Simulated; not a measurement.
# NbC (Niobocarbide, Fm-3m): stress along the axis against strain, fitted and tested on a withheld row

System: NbC (Niobocarbide, Fm-3m), 1 C and 1 Nb in the cell. From the study “NbC (Niobocarbide, Fm-3m) under uniaxial strain along [110]”.

Method: DFT PBEsol, scalar-relativistic, plane waves, PAW; PAW set soft_1. Settings shared by all rows: cutoff 420 eV, 16×16×16 k-mesh. The runs are without spin polarisation, although the cell has an odd electron count. The PAW files were made for PBE; the program adapts parts of them to the functional of the run, but their partial waves stay those of PBE, an approximation that was not tested in this session. Only the zone centre was solved, so an instability at another wavevector cannot show here.

Stress is positive in compression; energies are extrapolated to zero smearing, and E0 is that at rest; the edges not held and the atoms are relaxed in each cell; all runs use 16×16×16 k points and Methfessel-Paxton smearing of 0.2 eV.

Results; the value marked ? is withheld:

```csv
strain (%),stress along the axis (GPa)
-4,21.06
-3,15.54
-2,10.19
-1,5.02
0,0.01
1,-4.86
2,?
3,-14.00
4,-18.00
```

Q: What stress along the axis should the row at strain = 2 % hold? Fit a suitable law to the other rows.

**Law.** Hooke's law makes the stress proportional to the strain at first, and higher-order elasticity bends the line, so a cubic is fitted; stress is positive in compression. In symbols, σ = c0 + c1 x + c2 x² + c3 x³, x in %, with stress along the axis in GPa.

**Fit.** Least squares on 8 rows gives c0 = -0.03237, c1 = -4.9538, c2 = 0.095463 and c3 = 0.0043231.

```
strain (%)  computed      fit  computed − fit
        -4     21.06   21.034           0.026
        -3     15.54   15.571          -0.031
        -2     10.19   10.222          -0.032
        -1      5.02    5.013           0.007
         0      0.01   -0.032           0.042
         1     -4.86   -4.886           0.026
         3    -14.00  -13.918          -0.082
         4    -18.00  -18.043           0.043
```

The slope at zero strain gives a Young’s modulus of −100 c1 = 495 GPa along [110].

**Prediction.** At strain = 2 % the law predicts -9.524 GPa. The computed value is -9.57 GPa, 0.046 below the prediction (0.5 % of it). The row lies between fitted rows, so this is an interpolation. The miss is about equal to the rms residual of the fit, 0.042.

Wall times in the study that this comes from, which may hold more runs than are used here (PBEsol, NbC, 2 atoms, k-mesh 16×16×16, cutoff 420 eV), all on 4 threads of Arm Neoverse N1, shared host:

| run | runs | wall time |
| --- | --- | --- |
| cell relaxation | 10 | 4.4 to 40 s each |
| DFPT phonons | 9 | 15 to 63 s each |

[Logs are printed without paths, hosts, clocks, repeated set-up lines and the standing remarks that a program may print on its own settings, such as how far it seeks lower states.]

[Hosts, paths, dates, database ids (printed as entryN), source tags and the programs' standing remarks are cut or masked in the printed files.]
